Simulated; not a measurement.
# MgO (Fm-3m): C_Mg, q = +1

How does the lattice of MgO (Fm-3m) respond to C_Mg at charge +1, and which states lie at the filling edge? The model is a cell of 54 host atoms with 1 Mg taken out and 1 C put in.

Calculated with an electronic-structure code; plane-wave PAW DFT, r2SCAN; relaxation and single points of a defect supercell at fixed charge in a uniform background.

## Step 1: Set-up

The cell holds 54 atoms: 26 Mg, 27 O and 1 C. Its edges and angles: a = 8.925 Å, b = 8.925 Å, c = 8.925 Å, α = 60.0°, β = 60.0°, γ = 60.0°. It derives from MgO (space group Fm-3m). Nearest the centre at fractional (0.667, 0.667, 0.333): C51 at 0.00 Å, O28 at 2.10 Å, O44 at 2.10 Å, O32 at 2.10 Å, O34 at 2.10 Å, O46 at 2.10 Å, O50 at 2.10 Å, Mg9 at 2.98 Å. The cell carries charge +1.

As a file:

```xyz
54
Lattice="0.0000 6.3112 6.3112 6.3112 0.0000 6.3112 6.3112 6.3112 0.0000" Properties=species:S:1:pos:R:3 pbc="T T T"
Mg    0.0000    0.0000    0.0000
O     2.1037    2.1037    2.1037
Mg    2.1037    2.1037    0.0000
O     4.2075    4.2075    2.1037
Mg    4.2075    4.2075    0.0000
O     6.3112    6.3112    2.1037
Mg    2.1037    0.0000    2.1037
O     4.2075    2.1037    4.2075
Mg    4.2075    2.1037    2.1037
O     6.3112    4.2075    4.2075
Mg    6.3112    4.2075    2.1037
O     8.4150    6.3112    4.2075
Mg    4.2075    0.0000    4.2075
O     6.3112    2.1037    6.3112
Mg    6.3112    2.1037    4.2075
O     8.4150    4.2075    6.3112
Mg    8.4150    4.2075    4.2075
O    10.5187    6.3112    6.3112
Mg    0.0000    2.1037    2.1037
O     2.1037    4.2075    4.2075
Mg    2.1037    4.2075    2.1037
O     4.2075    6.3112    4.2075
Mg    4.2075    6.3112    2.1037
O     6.3112    8.4150    4.2075
Mg    2.1037    2.1037    4.2075
O     4.2075    4.2075    6.3112
Mg    4.2075    4.2075    4.2075
O     6.3112    6.3112    6.3112
Mg    6.3112    6.3112    4.2075
O     8.4150    8.4150    6.3112
Mg    4.2075    2.1037    6.3112
O     6.3112    4.2075    8.4150
Mg    6.3112    4.2075    6.3112
O     8.4150    6.3112    8.4150
Mg    8.4150    6.3112    6.3112
O    10.5187    8.4150    8.4150
Mg    0.0000    4.2075    4.2075
O     2.1037    6.3112    6.3112
Mg    2.1037    6.3112    4.2075
O     4.2075    8.4150    6.3112
Mg    4.2075    8.4150    4.2075
O     6.3112   10.5187    6.3112
Mg    2.1037    4.2075    6.3112
O     4.2075    6.3112    8.4150
Mg    4.2075    6.3112    6.3112
O     6.3112    8.4150    8.4150
Mg    6.3112    8.4150    6.3112
O     8.4150   10.5187    8.4150
Mg    4.2075    4.2075    8.4150
O     6.3112    6.3112   10.5187
C     6.3112    6.3112    8.4150
O     8.4150    8.4150   10.5187
Mg    8.4150    8.4150    8.4150
O    10.5187   10.5187   10.5187
```

The host's dielectric constants go in as inputs: 3.24 for the electrons alone, 10.37 with the ions, from a response run on this crystal (DFPT, PBEsol) at that run's own cell.

The cell's shortest repeat is 8.9 Å.

The run is spin-polarised, with the moment locked to 1 μB.

## Step 2: Relaxation, r2SCAN

Random displacements of about 0.05 Å break the site symmetry at the start, so that the relaxation can reach a distorted minimum if there is one. Forces are taken at one point at (¼, ¼, ¼). The cell holds 1 electron fewer than the neutral one, with a uniform background that keeps it neutral on the whole. The electron count is odd, so at least one spin is unpaired; this run locks the moment at 1 μB.

qp1_M1.relax/input.yaml

```yaml
crystal:
  lattice:
    - [0.0, 2.10374764, 2.10374764]
    - [2.10374764, 0.0, 2.10374764]
    - [2.10374764, 2.10374764, 0.0]
  atoms:
    - { symbol: Mg, position: [0.0, 0.0, 0.0] }
    - { symbol: O, position: [0.5, 0.5, 0.5] }
  supercell: [3, 3, 3]
  defects: [{ substitution: { at: 50, symbol: C } }]
total_charge: 1
basis:
  ecutwfc: 500
  xc_grid: 2
hamiltonian:
  xc: r2scan
  pseudopotentials: { kind: paw, paw: { folder: soft_1 } }
kpoints:
  mp_grid: { grid: [1, 1, 1], shift: [0.25, 0.25, 0.25] }
magnetization:
  spin_polarized: true
  initial_magnetization: 1
  spin_locking: { lock_magnetization: hard }
scf:
  occupations: { method: fixed }
  max_iter: 80
output:
  forces: true
  charged_corrections: { epsilon: 3.24, static_epsilon: 10.37 }
relax:
  f_tol: 0.02
  max_steps: 80
  random_displacement: { amplitude: 0.05, seed: 2440 }
checkpoint:
  write: "../qp1_M1.relax.run"
  compress: false
  write_wavefunctions: true
  write_every: 100000
```

Launch:

```
dft run input.yaml --threads 4 --pin off --max-ram 7536MiB --backend cpu --events-out ev --progress --plain --runs-dir out
```

Numbers of over 12 decimals in the logs are rounded to 6 here.

What it wrote:

```text
[... repeated set-up lines and file paths are left out, and long positions are rounded to six places ...]
Warning: This run holds its total moment fixed (magnetization.spin_locking.lock_magnetization: hard) and mixes its density by anderson or broyden (scf.mixing.algorithm, typed or taken by auto). [...]
Engine: dft, aarch64-unknown-linux-gnu
Pseudopotentials: kind: paw
Pseudopotential: Mg, paw, valence charge 10, recommended cutoff 500 eV (meta_gga), soft_1/Mg.paw
Pseudopotential: O, paw, valence charge 6, recommended cutoff 500 eV (meta_gga), soft_1/O.paw
Pseudopotential: C, paw, valence charge 4, recommended cutoff 500 eV (meta_gga), soft_1/C.paw
Functional definition: r2SCAN
  parameter k0 = 0.174
  parameter k1 = 0.065
  parameter a1 = 4.9479
  exchange = r2scan_x(k0 = k0, k1 = k1, a1 = a1)
  correlation = r2scan_c
Crystal: 54 atoms, lattice volume = 502.776 Å³
Basis set: ecut = 500 eV, 12675 PW (Γ), exchange–correlation on 144×144×144 points (8 copies of the dense FFT grid, shifted against one another)
Bands: 267, of which v1, the nominal top of the filled ones, is band 213 counted from 1 (212 counted from 0)
Symmetry: 1 space group operations
k-points: 1
Non-local potential: Mg, projectors of the file, l = 0: 3, l = 1: 2, l = 2: 1
Non-local potential: O, projectors of the file, l = 0: 2, l = 1: 2, l = 2: 1
Non-local potential: C, projectors of the file, l = 0: 2, l = 1: 2, l = 2: 1
PAW form: soft (Blöchl's): semilocal exchange-correlation on the pseudo side does not see the compensation charge
PAW frozen core: Mg, regenerated for the run's functional (the file was generated under x = pbe(κ = 0.804, μ = 0.219515), c = pbe(β = 0.066725))
PAW frozen core: O, regenerated for the run's functional (the file was generated under x = pbe(κ = 0.804, μ = 0.219515), c = pbe(β = 0.066725))
PAW frozen core: C, regenerated for the run's functional (the file was generated under x = pbe(κ = 0.804, μ = 0.219515), c = pbe(β = 0.066725))
PAW one-centre angular grid: Mg, 302 points (default); XC on 224 Gauss nodes
PAW one-centre angular grid: O, 302 points (default); XC on 160 Gauss nodes
PAW one-centre angular grid: C, 302 points (default); XC on 219 of its mesh's 2255 points in the sphere
Initial density: superposition of atomic densities (chi_scale 0.1, normalization cell, long waves kept (reshape's long-wave potential 0.27 eV rms))
Starting moments: Σ|m| = 1 μB on 54 of 54 sites
Initial wavefunctions: pseudopotential atomic-orbital guess
Functional: x = r2scan, c = r2scan; τ floored in thin density (d = 2e-4 eV/Å³)
SCF iter   1: F=—  HF=-65770.344944 eV  |F-HF|=—  |Δ(HF+E_count)|=         —  Δρ=4.93e-2 (↑4.25e-2 ↓4.93e-2)  dr2=4.04e1  dr2_τ=5.87e-1  dr2_m=1.60e-1  M=1.000 μB ∫|m|=1.048 μB  β_m=1.20  ethr=3.10e-3  ⟨swp⟩=4.0  Hψ=1535  notcnv=0  defer=98
preconditioner: auto → Resta (q_TF=auto, 2.653 Å⁻¹)  ε∞=3.1  [insulator: Δε(μ)=2.065 eV  Ē_g=16.836 eV  n_scr=168 (ndim 8)  ℏωp=24.4 eV  f_vac=0.000  ε∞_Penn≈3.1]
spin=Collinear: Resta preconditioning applied to the charge; magnetization (m = ρ↑ − ρ↓) channel mixes plain (no charge-response kernel on spin).
SCF iter   2: F=—  HF=-65771.549816 eV  |F-HF|=—  |Δ(HF+E_count)|=    1.20e0  Δρ=3.13e-2 (↑3.13e-2 ↓3.04e-2)  dr2=1.64e1  dr2_τ=9.43e-2  dr2_m=3.19e-3  M=1.000 μB ∫|m|=1.109 μB  β_m=1.20  ethr=3.10e-3  ⟨swp⟩=3.5  Hψ=1005  notcnv=0  defer=103  κ⁻¹=1.0e0(r=1)
SCF iter   3: F=—  HF=-65773.505394 eV  |F-HF|=—  |Δ(HF+E_count)|=    1.96e0  Δρ=1.43e-2 (↑1.29e-2 ↓1.43e-2)  dr2=2.61e0  dr2_τ=3.67e-2  dr2_m=7.79e-3  M=1.000 μB ∫|m|=1.103 μB  β_m=1.20  ethr=3.10e-3  ⟨swp⟩=3.0  Hψ=909  notcnv=0  defer=102  κ⁻¹=4.0e-2(r=2)
SCF iter   4: F=—  HF=-65774.044140 eV  |F-HF|=—  |Δ(HF+E_count)|=   5.39e-1  Δρ=9.07e-3 (↑9.07e-3 ↓8.90e-3)  dr2=1.09e0  dr2_τ=1.88e-2  dr2_m=9.63e-4  M=1.000 μB ∫|m|=1.102 μB  β_m=1.20  ethr=6.15e-4  ⟨swp⟩=2.5  Hψ=659  notcnv=0  defer=103  κ⁻¹=2.8e-2(r=3)
SCF iter   5: F=—  HF=-65774.707369 eV  |F-HF|=—  |Δ(HF+E_count)|=   6.63e-1  Δρ=3.07e-3 (↑3.05e-3 ↓3.07e-3)  dr2=1.25e-1  dr2_τ=2.09e-3  dr2_m=6.32e-4  M=1.000 μB ∫|m|=1.114 μB  β_m=1.20  ethr=2.57e-4  ⟨swp⟩=3.0  Hψ=905  notcnv=0  defer=104  κ⁻¹=3.0e-3(r=4)
SCF iter   6: F=—  HF=-65774.758776 eV  |F-HF|=—  |Δ(HF+E_count)|=   5.14e-2  Δρ=1.58e-3 (↑1.32e-3 ↓1.58e-3)  dr2=3.09e-2  dr2_τ=3.93e-4  dr2_m=1.06e-3  M=1.000 μB ∫|m|=1.121 μB  β_m=1.20  ethr=2.94e-5  ⟨swp⟩=3.0  Hψ=724  notcnv=0  defer=105  κ⁻¹=8.7e-4(r=5)
SCF iter   7: F=—  HF=-65774.764701 eV  |F-HF|=—  |Δ(HF+E_count)|=   5.93e-3  Δρ=8.81e-4 (↑8.81e-4 ↓8.68e-4)  dr2=6.71e-3  dr2_τ=1.03e-4  dr2_m=3.00e-5  M=1.000 μB ∫|m|=1.121 μB  β_m=1.20  ethr=7.27e-6  ⟨swp⟩=2.5  Hψ=602  notcnv=0  defer=105  κ⁻¹=1.5e-4(r=6)
SCF iter   8: F=—  HF=-65774.769969 eV  |F-HF|=—  |Δ(HF+E_count)|=   5.27e-3  Δρ=3.78e-4 (↑3.57e-4 ↓3.78e-4)  dr2=1.20e-3  dr2_τ=2.48e-5  dr2_m=1.78e-5  M=1.000 μB ∫|m|=1.121 μB  β_m=1.20  ethr=1.58e-6  ⟨swp⟩=2.5  Hψ=745  notcnv=0  defer=105  κ⁻¹=5.1e-5(r=7)
SCF iter   9: F=—  HF=-65774.771612 eV  |F-HF|=—  |Δ(HF+E_count)|=   1.64e-3  Δρ=1.26e-4 (↑1.19e-4 ↓1.26e-4)  dr2=1.31e-4  dr2_τ=4.42e-6  dr2_m=2.86e-6  M=1.000 μB ∫|m|=1.121 μB  β_m=1.20  ethr=2.83e-7  ⟨swp⟩=2.5  Hψ=820  notcnv=0  defer=105  κ⁻¹=5.8e-6(r=8)
SCF iter  10: F=—  HF=-65774.771789 eV  |F-HF|=—  |Δ(HF+E_count)|=   1.77e-4  Δρ=6.51e-5 (↑6.51e-5 ↓6.11e-5)  dr2=3.59e-5  dr2_τ=1.16e-6  dr2_m=4.59e-7  M=1.000 μB ∫|m|=1.122 μB  β_m=1.20  ethr=3.09e-8  ⟨swp⟩=2.0  Hψ=854  notcnv=0  defer=105  κ⁻¹=1.5e-6(r=8)
SCF iter  11: F=—  HF=-65774.771831 eV  |F-HF|=—  |Δ(HF+E_count)|=   4.22e-5  Δρ=3.31e-5 (↑2.94e-5 ↓3.31e-5)  dr2=7.14e-6  dr2_τ=2.77e-7  dr2_m=1.29e-7  M=1.000 μB ∫|m|=1.122 μB  β_m=1.20  ethr=2.35e-9  ⟨swp⟩=3.0  Hψ=1392  notcnv=0  κ⁻¹=4.5e-6(r=8)
SCF iter  12: F=-65774.771843 eV  HF=-65774.771842 eV  |F-HF|=1.37e-6  |Δ(HF+E_count)|=   1.06e-5  Δρ=1.19e-5 (↑1.19e-5 ↓1.12e-5)  dr2=9.12e-7  dr2_τ=3.86e-8  dr2_m=2.88e-8  M=1.000 μB ∫|m|=1.122 μB  ethr=1.68e-9  ⟨swp⟩=3.0  Hψ=1387  notcnv=0
SCF 1 converged in 12 iterations: F = -65774.771843 eV  dr2 = 9.12e-7
  greatest PAW one-centre occupation: 1.000 electrons in one spin orbital (limit 2), on the Mg atom at site 34 (counted from 0), in its partial waves of l = 0
relax step   1: F+E_penalty+E_count = -65774.77184288 eV  Δ(F+E_penalty+E_count) = +0.000e0 eV  max|allowed force component| = 1.573e0 eV/Å  Δτ_max = 0.0000 Å  (12 SCF iters, dr2 threshold 1.00e-5 eV, accepted)
[... the SCF cycles and remarks between the steps are left out from here to the last step ...]
[...]
relax step   8: F+E_penalty+E_count = -65779.96308005 eV  Δ(F+E_penalty+E_count) = -9.335e-3 eV  max|allowed force component| = 3.812e-2 eV/Å  Δτ_max = 0.0110 Å  (7 SCF iters, dr2 threshold 1.68e-6 eV, accepted)
SCF iter   1: F=—  HF=-65779.962952 eV  |F-HF|=—  |Δ(HF+E_count)|=         —  Δρ=1.43e-4 (↑1.33e-4 ↓1.43e-4)  dr2=2.31e-4  dr2_τ=2.19e-4  dr2_m=9.99e-7  M=1.000 μB ∫|m|=1.088 μB  β_m=1.20  ethr=5.84e-7  ⟨swp⟩=4.5  Hψ=1096  notcnv=0  defer=105
SCF iter   2: F=—  HF=-65779.962966 eV  |F-HF|=—  |Δ(HF+E_count)|=   1.38e-5  Δρ=1.01e-4 (↑1.01e-4 ↓9.89e-5)  dr2=1.17e-4  dr2_τ=2.04e-6  dr2_m=4.01e-8  M=1.000 μB ∫|m|=1.088 μB  β_m=1.20  ethr=5.43e-8  ⟨swp⟩=2.0  Hψ=713  notcnv=0  defer=105  κ⁻¹=1.0e0(r=1)
SCF iter   3: F=—  HF=-65779.962989 eV  |F-HF|=—  |Δ(HF+E_count)|=   2.32e-5  Δρ=4.59e-5 (↑4.38e-5 ↓4.59e-5)  dr2=2.41e-5  dr2_τ=4.38e-7  dr2_m=4.30e-8  M=1.000 μB ∫|m|=1.088 μB  β_m=1.20  ethr=2.76e-8  ⟨swp⟩=2.0  Hψ=852  notcnv=0  defer=100  κ⁻¹=1.4e-1(r=2)
SCF iter   4: F=—  HF=-65779.963570 eV  |F-HF|=—  |Δ(HF+E_count)|=   5.80e-4  Δρ=1.06e-5 (↑9.72e-6 ↓1.06e-5)  dr2=1.08e-6  dr2_τ=1.31e-8  dr2_m=1.06e-8  M=1.000 μB ∫|m|=1.088 μB  β_m=1.20  ethr=5.68e-9  ⟨swp⟩=2.0  Hψ=859  notcnv=0  defer=100  κ⁻¹=3.0e-3(r=3)
SCF iter   5: F=—  HF=-65779.963570 eV  |F-HF|=—  |Δ(HF+E_count)|=   6.63e-7  Δρ=6.22e-6 (↑6.22e-6 ↓4.97e-6)  dr2=2.89e-7  dr2_τ=3.65e-9  dr2_m=5.66e-9  M=1.000 μB ∫|m|=1.088 μB  β_m=1.20  ethr=2.55e-10  ⟨swp⟩=2.0  Hψ=828  notcnv=0  defer=100  κ⁻¹=7.6e-4(r=4)
SCF iter   6: F=-65779.963571 eV  HF=-65779.963571 eV  |F-HF|=4.49e-8  |Δ(HF+E_count)|=   1.83e-7  Δρ=3.36e-6 (↑2.82e-6 ↓3.36e-6)  dr2=9.16e-8  dr2_τ=1.40e-9  dr2_m=9.77e-10  M=1.000 μB ∫|m|=1.088 μB  ethr=2.35e-11  ⟨swp⟩=3.0  Hψ=1392  notcnv=0
SCF 9 converged in 6 iterations: F = -65779.963571 eV  dr2 = 9.16e-8
relax step   9: F+E_penalty+E_count = -65779.96357055 eV  Δ(F+E_penalty+E_count) = -4.905e-4 eV  max|allowed force component| = 5.066e-3 eV/Å  Δτ_max = 0.0023 Å  (6 SCF iters, accepted)
NSCF: frozen V_eff on 1 k-points
the band table was solved once a step of the walk had ended and its energy, with any forces and stress, was formed, with the checks that follow a solve (2305 applications of the Hamiltonian). They found nothing against the state; [...]
iter 1 solved again at ethr=2.16e-11 eV; its pass at ethr=3.10e-3 eV (dr2=9.17e-8 eV) is discarded
SCF iter   1: F=—  HF=-65779.963571 eV  |F-HF|=—  |Δ(HF+E_count)|=         —  Δρ=3.36e-6 (↑2.82e-6 ↓3.36e-6)  dr2=9.18e-8  dr2_τ=1.40e-9  dr2_m=9.75e-10  M=1.000 μB ∫|m|=1.088 μB  β_m=1.20  ethr=2.16e-11  ⟨swp⟩=1.0  Hψ=1490  notcnv=0
SCF iter   2: F=-65779.963571 eV  HF=-65779.963571 eV  |F-HF|=2.75e-8  |Δ(HF+E_count)|=   2.55e-8  Δρ=2.34e-6 (↑2.34e-6 ↓2.22e-6)  dr2=5.07e-8  dr2_τ=7.72e-10  dr2_m=4.98e-11  M=1.000 μB ∫|m|=1.088 μB  ethr=2.16e-11  ⟨swp⟩=3.0  Hψ=972  notcnv=0
SCF 10 converged in 2 iterations: F = -65779.963571 eV  dr2 = 5.07e-8
NSCF: frozen V_eff on 1 k-points
the band table was solved once a step of the walk had ended and its energy, with any forces and stress, was formed, with the checks that follow a solve (1587 applications of the Hamiltonian). They found nothing against the state; [...]
SCF converged after 2 iterations
Stability not checked: this state was not tested for a lower state beside it, because the mixer in use, unlike msr1, does not test its closes by its own steps (another_mixer; see scf.mixing.algorithm and scf.lower_state_search)
Magnetization: 1.0000 μB (213.0000 up, 212.0000 down)
Absolute magnetization: 1.0896 μB (∫|ρ↑−ρ↓|, with the PAW one-centre terms)
Spin contamination: 0.0038 ħ² per cell (⟨S²⟩ above its minimum at these occupations)
Per-site moments (μB) at R_I (Å): [(0.000588227, 0.834443), (9.380566495129773e-5, 0.849090), (1.861881100125021e-5, 0.859803), [... 51 left out ...]
Free energy (F): -65779.963571 eV
Harris-Foulkes:  -65779.963571 eV  (|F-HF|=2.75e-8)
Internal energy: -65779.963571 eV  (E = F + TS)
E sigma→0 (E₀):  -65779.963571 eV
Fermi energy:    9.574498 (↑ 9.574498, ↓ 7.808323) eV
--- Per-component energies (eV) ---
  E_band       = -8200.207038
  E_kinetic    = 6605.554350
  E_local      = -45103.898407  (includes V_loc(G=0)·N_el)
  E_nonlocal   = 6487.794516
  E_hartree    = 15073.534349
  E_xc         = -2672.962360
  E_vxc        = -3848.242853  (∫ρ·V_xc dr)
  E_paw        = -12465.835082  (= ΣΔE_a)
  E_vpaw       = -2734.301035  (= ΣTr[D̂ρ^β])
  E_aug_tail   = 0.007131  (compensation charges beyond the density's cutoff)
  E_vtau       = 245.812550  (kinetic-family band-sum trace: ∫τ·v_τ [+ j·A + Jᵃ·Aᵃ] dr)
  E_ewald      = -33702.589473
  E_core_change = -1.568594  (= ΣΔE_core)
  E_smearing   = -0.000000  (= −TS)
  E_closure    = 0.000000  (closes the sum)
  E_deformation_potential = 18.098575  (in the stress; not in F)
  Σ components = -65779.963571   (vs F -65779.963571, Δ=0.00e0)
--- Forces (eV/Å), atoms counted from 1 ---
  atom   1  Mg    -0.00002727     0.00008311    -0.00513229
  atom   2  O     -0.00023033     0.00013722    -0.00025801
  [... 25 atoms left out ...]
  atom  28  O     -0.00025219    -0.00005867     0.00003538
  [... 3 atoms left out ...]
  atom  32  O     -0.00088572     0.00046836    -0.00045000
  [... 1 atom left out ...]
  atom  34  O     -0.00121455    -0.00021040    -0.00026250
  atom  35  Mg     0.00152372     0.00032157     0.00035472
  [... 8 atoms left out ...]
  atom  44  O     -0.00014552    -0.00026453    -0.00051764
  [... 1 atom left out ...]
  atom  46  O      0.00035499    -0.00123635     0.00020180
  atom  47  Mg    -0.00017048     0.00224619     0.00016908
  [... 2 atoms left out ...]
  atom  50  O     -0.00106292    -0.00030008     0.00038393
  atom  51  C      0.00101794     0.00111682     0.00056405
  [... 1 atom left out ...]
  atom  53  Mg     0.00030694     0.00104480    -0.00099423
  [... 1 atom left out ...]
  max |Σ_I F_I| component: 1.34e-2 eV/Å
--- Charged-cell corrections in eV (Makov–Payne, q = +1.000 e, ε = 10.370) ---
  F (periodic)     = -65779.963571  (uncorrected; the corrections below are reported, never added to it)
  E_corr1          = +0.252188  (monopole, q²α_M/2εL)
  F Makov-Payne    = -65779.711383  (F + E_corr1; no measured alignment; for a localised charge, not one spread in a band: unchecked)
  no potential alignment in this run, which stands beside a crystal: run the host's input off dft write-host-input, and read the two finished runs by dft place-levels (neither reads a slab, a wire or a sheet, whose cell leaves a vacuum)
--- Band table (eV) ---
  k-point 0 ↑: bands = ["-67.7545", "-67.7512", "-67.7507", "-67.5004", [... 259 left out ...] "20.9956", "21.0710", "21.2667", "21.2667"]
  k-point 0 ↓: bands = ["-67.7540", "-67.7507", "-67.7503", "-67.4997", [... 259 left out ...] "21.0409", "21.0873", "21.2941", "21.2941"]
--- Relaxed structure (9 steps of the walk, 9 accepted, 0 SCFs on fresh bases) ---
  F+E_penalty+E_count = -65779.96357055 eV   max|allowed force component| = 5.066e-3 eV/Å
  atoms:
    - { symbol: Mg, position: [0.007240, 0.005654, -0.006857] }
    - { symbol: O, position: [0.166972, 0.165362, 0.164947] }
    [... 25 atoms left out ...]
    - { symbol: O, position: [0.488228, 0.486637, 0.510905] }
    [... 3 atoms left out ...]
    - { symbol: O, position: [0.488219, 0.843522, 0.154026] }
    [... 1 atom left out ...]
    - { symbol: O, position: [0.545259, 0.804468, 0.471885] }
    - { symbol: Mg, position: [0.335934, 0.654577, 0.664753] }
    [... 8 atoms left out ...]
    - { symbol: O, position: [0.845116, 0.486632, 0.154030] }
    [... 1 atom left out ...]
    - { symbol: O, position: [0.806075, 0.543652, 0.471884] }
    - { symbol: Mg, position: [0.656186, 0.334332, 0.664751] }
    [... 2 atoms left out ...]
    - { symbol: O, position: [0.806057, 0.804466, 0.211081] }
    - { symbol: C, position: [0.700235, 0.698632, 0.366051] }
    [... 1 atom left out ...]
    - { symbol: Mg, position: [0.667727, 0.666157, 0.680970] }
    [... 1 atom left out ...]
```

The job ended after 4.1 min (4 threads of Arm Neoverse V1, shared host; peak memory 2.4 GiB).

Relaxation path:

```csv
step,energy less that of the first step (eV),largest force component (eV/Å)
1,0.0000,1.5732
2,-0.8457,1.3483
3,-1.5326,1.4889
4,-2.7005,1.9689
5,-3.7791,4.5719
6,-5.1215,0.4287
7,-5.1819,0.1640
8,-5.1912,0.0381
9,-5.1917,0.0051
```

The atoms that moved most (Å, from the sites as typed, ahead of the random displacement, the mean shift of all atoms taken out):

```csv
atom,dx,dy,dz,length
C51,0.414,0.414,0.414,0.717
O50,0.104,0.104,-0.354,0.383
O34,-0.354,0.104,0.104,0.383
O46,0.104,-0.354,0.104,0.383
O32,-0.010,-0.158,-0.010,0.159
O44,-0.158,-0.010,-0.010,0.159
O28,-0.010,-0.010,-0.158,0.159
Mg53,0.093,0.093,0.004,0.131
```

The largest force component ends at 0.0051 eV/Å, within the tolerance of 0.02 eV/Å. The energy fell by 5.19 eV, counted from the randomly displaced start.

Neighbours of C51 at the end:

```csv
atom,distance (Å)
O50,1.406
O34,1.406
O46,1.406
Mg15,2.554
Mg53,2.554
Mg39,2.554
O28,2.742
O44,2.742
O32,2.742
```

Among the atoms that came to bonding distance: O34–C51 1.41 Å (from 2.10); O46–C51 1.41 Å (from 2.10); O50–C51 1.41 Å (from 2.10).

[end of part 1 of 2]

[Logs are printed without paths, hosts, clocks, repeated set-up lines and the standing remarks that a program may print on its own settings, such as how far it seeks lower states.]

[Hosts, paths, dates, database ids (printed as entryN), source tags and the programs' standing remarks are cut or masked in the printed files.]

[A defect's name tells the site on which it was built; relaxed atoms can leave that site.]

[For some hosts the program warned that the k-mesh of the response run may be too coarse for force constants and the static dielectric constant; such warnings are not shown here.]
